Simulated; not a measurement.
# How AlNi (Pm-3m) expands on warming

Aim: the lattice, expansion, heat capacity and bulk modulus of AlNi as it warms.

What experiment has found for this phase:
- heat capacity C_P per formula unit 45.9 J/mol/K near room temperature (given in “High-Throughput Prediction of Finite-Temperature Properties using the Quasi-Harmonic Approximation”, 2016, arXiv:1603.06924)

Method: DFT PBEsol, scalar-relativistic, plane waves, PAW.

The database entry behind the starting cell differs from later determinations by our own check (about 0.2 % short), so it need not match the best structure at ambient conditions.

**1. The starting structure**

It takes space group Pm-3m (No. 221, cubic). The conventional cell has a = 2.881 Å, b = 2.881 Å, c = 2.881 Å, α = 90.00°, β = 90.00°, γ = 90.00°. Nearest to Al lie 8 Ni at 2.50 Å. Nearest to Ni lie 8 Al at 2.50 Å. Farther neighbours are not listed.

As a file:

```cif
data_structure
_symmetry_space_group_name_H-M 'Pm-3m'
_symmetry_Int_Tables_number 221
_cell_length_a 2.8810
_cell_length_b 2.8810
_cell_length_c 2.8810
_cell_angle_alpha 90.000
_cell_angle_beta 90.000
_cell_angle_gamma 90.000
_cell_volume 23.91
loop_
_atom_site_label
_atom_site_type_symbol
_atom_site_symmetry_multiplicity
_atom_site_Wyckoff_symbol
_atom_site_fract_x
_atom_site_fract_y
_atom_site_fract_z
_atom_site_occupancy
Al1 Al 1 a 0.00000 0.00000 0.00000 1
Ni1 Ni 1 b 0.50000 0.50000 0.50000 1
```

**2. Probe on a coarse mesh**

A cheap single point shows whether the cell is a metal or an insulator and how far it is from rest; that sets the k-mesh and the occupations of what follows.

Input file input.yaml:

```yaml
crystal:
  lattice:
    - [2.881, 0.0, 0.0]
    - [0.0, 2.881, 0.0]
    - [0.0, 0.0, 2.881]
  atoms:
    - { symbol: Al, position: [0.0, 0.0, 0.0] }
    - { symbol: Ni, position: [0.5, 0.5, 0.5] }
kpoints:
  mp_grid: { grid: [6, 6, 6] }
hamiltonian:
  xc: pbesol
scf:
  occupations: { method: gaussian, width: 0.1 }
  lower_state_search: "off"
output:
  forces: true
  stress: true
  eigenvalues: true
```

The run is started by

```sh
$ dft run input.yaml --threads 8 --pin off --max-ram 16384MiB --backend cpu --events-out ev --progress --plain --runs-dir out
```

Numbers of over 12 decimals in the logs are rounded to 6 here.

The log of the run:

```text
Engine: dft, aarch64-unknown-linux-gnu
Pseudopotentials: kind: paw
Pseudopotential: Al, paw, valence charge 3, recommended cutoff 420 eV (normal), Al.paw
Pseudopotential: Ni, paw, valence charge 18, recommended cutoff 420 eV (normal), Ni.paw
Functional definition: PBEsol
  exchange = pbesol_x
  correlation = pbesol_c
Crystal: 2 atoms, lattice volume = 23.913 Å³
Basis set: ecut = 420 eV, 461 PW (Γ), exchange–correlation on 40×40×40 points (8 copies of the dense FFT grid, shifted against one another)
Bands: 15, of which v1, the nominal top of the filled ones, is band 11 counted from 1 (10 counted from 0)
Symmetry: 48 space group operations
Space group: Pm-3m (ITA 221), of the structure as read, at distance tolerance 2.9e-5 Å
k-points: 20 of 216
Non-local potential: Al, projectors of the file, l = 0: 2, l = 1: 2, l = 2: 1
Non-local potential: Ni, projectors of the file, l = 0: 3, l = 1: 2, l = 2: 3, l = 3: 1
PAW form: soft (Blöchl's): semilocal exchange-correlation on the pseudo side does not see the compensation charge
PAW frozen core: Al, regenerated for the run's functional, and the local potential with it (the file was generated under x = pbe(κ = 0.804, μ = 0.219515), c = pbe(β = 0.066725))
PAW frozen core: Ni, regenerated for the run's functional, and the local potential with it (the file was generated under x = pbe(κ = 0.804, μ = 0.219515), c = pbe(β = 0.066725))
PAW one-centre angular grid: Al, 110 points (default); XC on 64 Gauss nodes
PAW one-centre angular grid: Ni, 590 points (default); XC on 64 Gauss nodes
Initial density: superposition of atomic densities (neutral atoms: chi_scale 0, normalization atom), corrected by the library's trained network
Initial wavefunctions: pseudopotential atomic-orbital guess
Functional: x = pbesol(κ = 0.804, μ = 0.123457), c = pbesol(β = 0.046)
SCF iter   1: F=—  HF=-6330.841104 eV  |F-HF|=—  |Δ(HF+E_count)|=         —  Δρ=2.01e-2  dr2=5.80e-2  ethr=1.77e-3  ⟨swp⟩=4.8  Hψ=1385  notcnv=0
preconditioner: auto → none  [insulator: Δε(μ)=0.294 eV  Ē_g=9.640 eV  σ=0.100 eV  W_gap=0.57  n_scr=6 (ndim 8)  ℏωp=27.4 eV  f_vac=0.000  D(μ)=1.43/eV (n_scr^D=18)  ε∞_Penn≈9.1]
SCF iter   2: F=—  HF=-6330.833469 eV  |F-HF|=—  |Δ(HF+E_count)|=   7.63e-3  Δρ=3.21e-3  dr2=2.07e-3  ethr=2.76e-4  ⟨swp⟩=1.9  Hψ=530  notcnv=0  defer=6
SCF iter   3: F=—  HF=-6330.833249 eV  |F-HF|=—  |Δ(HF+E_count)|=   2.20e-4  Δρ=1.04e-3  dr2=2.16e-4  ethr=9.85e-6  ⟨swp⟩=1.1  Hψ=296  notcnv=0  defer=7
SCF iter   4: F=—  HF=-6330.833229 eV  |F-HF|=—  |Δ(HF+E_count)|=   2.07e-5  Δρ=3.96e-5  dr2=9.92e-8  ethr=1.03e-6  ⟨swp⟩=1.4  Hψ=318  notcnv=0  defer=7
SCF iter   5: F=—  HF=-6330.833219 eV  |F-HF|=—  |Δ(HF+E_count)|=   9.59e-6  Δρ=1.05e-5  dr2=3.59e-8  ethr=4.72e-10  ⟨swp⟩=2.1  Hψ=511  notcnv=0  defer=7
SCF iter   6: F=-6330.833219 eV  HF=-6330.833219 eV  |F-HF|=4.26e-10  |Δ(HF+E_count)|=   7.95e-9  Δρ=1.24e-6  dr2=5.78e-10  ethr=1.71e-10  ⟨swp⟩=3.3  Hψ=1021  notcnv=0
SCF 1 converged in 6 iterations: F = -6330.833219 eV  dr2 = 5.78e-10
  greatest PAW one-centre occupation: 1.001 electrons in one spin orbital (limit 2), on the Ni atom at site 1 (counted from 0), in its partial waves of l = 1
SCF converged after 6 iterations
Free energy (F): -6330.833219 eV
Harris-Foulkes:  -6330.833219 eV  (|F-HF|=4.26e-10)
Internal energy: -6330.825977 eV  (E = F + TS)
E sigma→0 (E₀):  -6330.829598 eV
Entropy (-TS):   -0.007242 eV (-3.621 meV/atom)
Fermi energy:    13.895620 eV
--- Per-component energies (eV) ---
  E_band       = -337.788262
  E_kinetic    = 311.318324
  E_local      = -4445.961482  (includes V_loc(G=0)·N_el)
  E_nonlocal   = 648.692843
  E_hartree    = 1910.851053
  E_xc         = -125.557258
  E_vxc        = -140.686827  (∫ρ·V_xc dr)
  E_paw        = -2052.771973  (= ΣΔE_a)
  E_vpaw       = -532.855259  (= ΣTr[D̂ρ^β])
  E_aug_tail   = 0.000464  (compensation charges beyond the density's cutoff)
  E_ewald      = -2577.614375
  E_core_change = 0.216428  (= ΣΔE_core)
  E_smearing   = -0.007242  (= −TS)
  E_closure    = -0.000000  (closes the sum)
  Σ components = -6330.833219   (vs F -6330.833219, Δ=0.00e0)
--- Forces (eV/Å), atoms counted from 1 ---
  atom   1  Al    -0.00000000     0.00000000    -0.00000000
  atom   2  Ni     0.00000000     0.00000000    -0.00000000
  max |Σ_I F_I| component: 9.99e-29 eV/Å
--- Stress (GPa, compression-positive) ---
       -2.990155       0.000000       0.000000
        0.000000      -2.990155       0.000000
        0.000000       0.000000      -2.990155
  P = ⅓ Tr σ = -2.9902 GPa (-29.902 kbar)
--- Band table (eV; the first three rows and the last of 20) ---
  k-point 0: bands = [... 7 lower, 12.2996, 12.2996, 12.2996, 19.3223, 19.3223, 19.3223, 21.9639, 21.9639]
  k-point 1: bands = [... 7 lower, 12.0992, 12.0992, 12.3219, 16.2385, 19.9757, 19.9757, 21.9908, 24.4382]
  k-point 2: bands = [... 7 lower, 11.7473, 11.7473, 12.3668, 13.6885, 21.6988, 21.6988, 22.0576, 26.3635]
  k-point 19: bands = [... 7 lower, 12.8585, 12.8585, 15.7958, 15.7958, 15.7958, 17.5639, 18.3266, 18.3266]
```

Run time: 0.74 s. Hardware: 8 threads of Arm Neoverse V2, shared host; peak memory 0.28 GiB.

Reading the cycles: dr2 is the Hartree energy of the density residual (eV), the measure of convergence; HF is the Harris–Foulkes estimate of the energy, which meets the free energy F at convergence.

This run has no spin polarisation, although Ni can carry a moment.

Numbers from this step:

```yaml
pressure: -2.990 GPa
volume_per_atom: 11.96 Å³/atom
gap_on_the_k_mesh: 0 eV
```

The start is under -3.0 GPa at this level and looks like a metal on this mesh.

**3. Relaxation**

Phonons are second derivatives about a minimum, so cell and atoms are relaxed first, inside the symmetry of the start.

input.yaml, as its differences from that of step 2:

```diff
@@ -9,3 +9,3 @@
 kpoints:
-  mp_grid: { grid: [6, 6, 6] }
+  mp_grid: { grid: [14, 14, 14] }
 hamiltonian:
@@ -19 +19,6 @@
   eigenvalues: true
+relax:
+  adjacent_minimum: "off"
+  f_tol: 0.005
+  max_steps: 80
+  cell: { stress_tol: 0.05 }
```

The log of the run:

```text
[...]
Crystal: 2 atoms, lattice volume = 23.913 Å³
Basis set: ecut = 420 eV, 461 PW (Γ), exchange–correlation on 40×40×40 points (8 copies of the dense FFT grid, shifted against one another)
Bands: 15, of which v1, the nominal top of the filled ones, is band 11 counted from 1 (10 counted from 0)
Symmetry: 48 space group operations
[...]
k-points: 120 of 2744
[...]
SCF iter   1: F=—  HF=-6330.865888 eV  |F-HF|=—  |Δ(HF+E_count)|=         —  Δρ=1.84e-2  dr2=4.73e-2  ethr=1.77e-3  ⟨swp⟩=4.7  Hψ=8209  notcnv=0
[...]
SCF iter   6: F=-6330.859458 eV  HF=-6330.859458 eV  |F-HF|=1.02e-10  |Δ(HF+E_count)|=   1.53e-9  Δρ=7.32e-7  dr2=1.12e-10  ethr=1.40e-10  ⟨swp⟩=3.6  Hψ=5994  notcnv=0
SCF 1 converged in 6 iterations: F = -6330.859458 eV  dr2 = 1.12e-10
[...]
relax step   1: F+E_penalty+E_count = -6330.85945793 eV  Δ(F+E_penalty+E_count) = +0.000e0 eV  max|allowed force component| = 1.657e-28 eV/Å  Δτ_max = 0.0000 Å  P = -3.231 GPa  Ω = 23.913 Å³  (6 SCF iters, dr2 threshold 1.00e-7 eV, accepted)
Crystal: 2 atoms, lattice volume = 23.630 Å³
[...]
iter 1 solved again at ethr=1.84e-6 eV; its pass at ethr=3.10e-3 eV (dr2=3.86e-4 eV) is discarded
[...]
SCF iter   6: F=-6330.863568 eV  HF=-6330.863568 eV  |F-HF|=9.09e-13  |Δ(HF+E_count)|=  1.27e-11  Δρ=2.29e-8  dr2=8.80e-14  ethr=1.00e-12  ⟨swp⟩=1.8  Hψ=4481  notcnv=0
SCF 2 converged in 6 iterations: F = -6330.863568 eV  dr2 = 8.80e-14
relax step   2: F+E_penalty+E_count = -6330.86356790 eV  Δ(F+E_penalty+E_count) = -4.110e-3 eV  max|allowed force component| = 1.173e-29 eV/Å  Δτ_max = 0.0000 Å  P = -1.283 GPa  Ω = 23.630 Å³  energy of the carried Pulay correction = +1.030e-4 eV  (6 SCF iters, dr2 threshold 2.00e-7 eV, accepted)
Crystal: 2 atoms, lattice volume = 23.447 Å³
[...]
SCF iter   6: F=-6330.864348 eV  HF=-6330.864348 eV  |F-HF|=9.09e-13  |Δ(HF+E_count)|=  1.36e-11  Δρ=8.27e-8  dr2=7.45e-13  ethr=1.00e-12  ⟨swp⟩=1.3  Hψ=5067  notcnv=0
SCF 3 converged in 6 iterations: F = -6330.864348 eV  dr2 = 7.45e-13
relax step   3: F+E_penalty+E_count = -6330.86434759 eV  Δ(F+E_penalty+E_count) = -7.797e-4 eV  max|allowed force component| = 2.038e-30 eV/Å  Δτ_max = 0.0000 Å  P = +0.042 GPa  Ω = 23.447 Å³  energy of the carried Pulay correction = +1.701e-4 eV  (6 SCF iters, dr2 threshold 2.00e-7 eV, accepted)
[...]
SCF iter   6: F=-6330.864184 eV  HF=-6330.864184 eV  |F-HF|=3.64e-12  |Δ(HF+E_count)|=    0.00e0  Δρ=9.81e-9  dr2=2.28e-14  ethr=1.00e-12  ⟨swp⟩=3.1  Hψ=6548  notcnv=0
SCF 4 converged in 6 iterations: F = -6330.864184 eV  dr2 = 2.28e-14
relax step   4: F+E_penalty+E_count = -6330.86418373 eV  Δ(F+E_penalty+E_count) = +1.639e-4 eV  max|allowed force component| = 9.335e-30 eV/Å  Δτ_max = 0.0000 Å  P = +0.036 GPa  Ω = 23.447 Å³  stress off target by 3.61e-2 GPa  SCF on the basis re-selected at this cell (its energy is not comparable with the rows above)  (6 SCF iters)
basis re-selected at this cell: Δ(F+E_penalty+E_count) = +1.639e-4 eV, ΔP = -0.006 GPa vs the last step (what re-selecting the basis moved, of the pressure what is left beyond the Pulay correction that the steps carried, after the strain that the cell walked since its last selection, with what the two solves' SCF thresholds leave and, on support functions, any second-order correction that the steps lacked; it is no m [...]
SCF converged after 6 iterations
Free energy (F): -6330.864184 eV
[...]
Internal energy: -6330.859096 eV  (E = F + TS)
E sigma→0 (E₀):  -6330.861640 eV
Entropy (-TS):   -0.005088 eV (-2.544 meV/atom)
Fermi energy:    14.164010 eV
[...]
--- Stress (GPa, compression-positive) ---
        0.036094       0.000000      -0.000000
        0.000000       0.036094      -0.000000
       -0.000000      -0.000000       0.036094
  P = ⅓ Tr σ = 0.0361 GPa (0.361 kbar)
--- Band table (eV; the first three rows and the last of 120) ---
  k-point 0: bands = [... 7 lower, 12.6177, 12.6177, 12.6177, 19.7445, 19.7445, 19.7445, 22.3693, 22.3693]
  k-point 1: bands = [... 7 lower, 12.5752, 12.5752, 12.6223, 18.7601, 19.8706, 19.8706, 22.3726, 23.2591]
  k-point 2: bands = [... 7 lower, 12.4605, 12.4605, 12.6351, 17.1522, 20.2367, 20.2367, 22.3824, 24.5404]
  k-point 119: bands = [... 7 lower, 13.1947, 13.1947, 16.1205, 16.1205, 16.1205, 18.0723, 18.7586, 18.7586]
--- Relaxed structure (3 steps of the walk, 3 accepted, 1 SCFs on fresh bases) ---
  F+E_penalty+E_count = -6330.86418373 eV   max|allowed force component| = 9.335e-30 eV/Å   (the final SCF, on the basis selected at the relaxed cell)
  cell:  # Å, volume = 23.4468 Å³
    - [2.862166, 0, 0.0]
    - [0, 2.862166, 0.0]
    - [0, 0, 2.862166]
  atoms:
    - { symbol: Al, position: [0, 0, 0] }
    - { symbol: Ni, position: [0.5, 0.5, 0.5] }
```

Run time: 1.6 s. Hardware: 8 threads; peak memory 0.36 GiB; 8.7 s of CPU time.

Relaxation path:

```
step  energy less that of the first step (eV)  largest force component (eV/Å)  pressure (GPa)  volume (Å³)
   1                                   0.0000                          0.0000           -3.23        23.91
   2                                  -0.0041                          0.0000           -1.28        23.63
   3                                  -0.0049                          0.0000            0.04        23.45
  4*                                  -0.0047                          0.0000            0.04        23.45
```

Relaxation steps marked * repeat the geometry before them on a plane-wave basis chosen anew for their cell, so energy and pressure can jump there.

Forces are held to the 48 operations that the run works with; a distortion that breaks them can't arise in this run.

```
conventional cell, symmetrised  before  after  change
                         a (Å)   2.881  2.862  -0.7 %
                         b (Å)   2.881  2.862  -0.7 %
                         c (Å)   2.881  2.862  -0.7 %
              volume (Å³/atom)   11.96  11.72  -1.9 %
```

Final coordinates:

```
Al Ni
1.0
     2.86217    0.00000    0.00000
     0.00000    2.86217    0.00000
     0.00000    0.00000    2.86217
Al Ni
1 1
Cartesian
  0.0000 0.0000 0.0000
  1.4311 1.4311 1.4311
```

Numbers from this step:

- pressure: 0.03609 GPa
- volume per atom: 11.72 Å³/atom

The relaxation ends with a pressure of 0.04 GPa.

**4. Relaxing to small residual forces and stress**

The relaxation is repeated with tighter thresholds on force and stress, since phonons are sensitive to what is left; a change of mesh or smearing in the input moves the cell too.

Input file input.yaml:

```yaml
crystal:
  lattice:
    - [2.8621655517, 0.0, 0.0]
    - [0.0, 2.8621655517, 0.0]
    - [0.0, 0.0, 2.8621655517]
  atoms:
    - { symbol: Al, position: [0.0, 0.0, 0.0] }
    - { symbol: Ni, position: [0.5, 0.5, 0.5] }
kpoints:
  mp_grid: { grid: [16, 16, 16] }
hamiltonian:
  xc: pbesol
scf:
  occupations: { method: methfessel_paxton, width: 0.2 }
  lower_state_search: "off"
output:
  forces: true
  stress: true
  eigenvalues: true
relax:
  adjacent_minimum: "off"
  f_tol: 0.001
  max_steps: 60
  cell: { stress_tol: 0.01 }
```

The log of the run:

```text
[...]
Crystal: 2 atoms, lattice volume = 23.447 Å³
Basis set: ecut = 420 eV, 461 PW (Γ), exchange–correlation on 40×40×40 points (8 copies of the dense FFT grid, shifted against one another)
Bands: 15, of which v1, the nominal top of the filled ones, is band 11 counted from 1 (10 counted from 0)
Symmetry: 48 space group operations
[...]
k-points: 165 of 4096
[...]
k-point 164: bands = [... 7 lower, 13.2014, 13.2014, 16.1234, 16.1234, 16.1234, 18.0750, 18.7631, 18.7631]
--- Relaxed structure (3 steps of the walk, 3 accepted, 1 SCFs on fresh bases) ---
[...]
cell:  # Å, volume = 23.4433 Å³
    - [2.862022, 0, 0]
    - [0, 2.862022, 0.0]
    - [0, 0.0, 2.862022]
  atoms:
    - { symbol: Al, position: [0, 0, 0] }
    - { symbol: Ni, position: [0.5, 0.5, 0.5] }
[key lines of the parts left out:]
SCF converged after 8 iterations
Free energy (F): -6330.863873 eV
Fermi energy:    14.191499 eV
P = ⅓ Tr σ = -0.0002 GPa (-0.002 kbar)
```

Run time: 1.8 s. Hardware: 8 threads; peak memory 0.38 GiB; 11 s of CPU time.

Little changed from the start: no atom moved by 0.005 Å and no cell edge by 0.1 %.

Numbers from this step:

```
pressure : -1.69e-4 GPa
```

The residual pressure is -1.7e-4 GPa, small enough for phonons.

(Part 1 of 4 ends here.)

[Logs are printed without paths, hosts, clocks, repeated set-up lines and the standing remarks that a program may print on its own settings, such as how far it seeks lower states.]

[Hosts, paths, dates, database ids (printed as entryN), source tags and the programs' standing remarks are cut or masked in the printed files.]

[A step with changed settings may run another functional than the one named; its input shows which.]
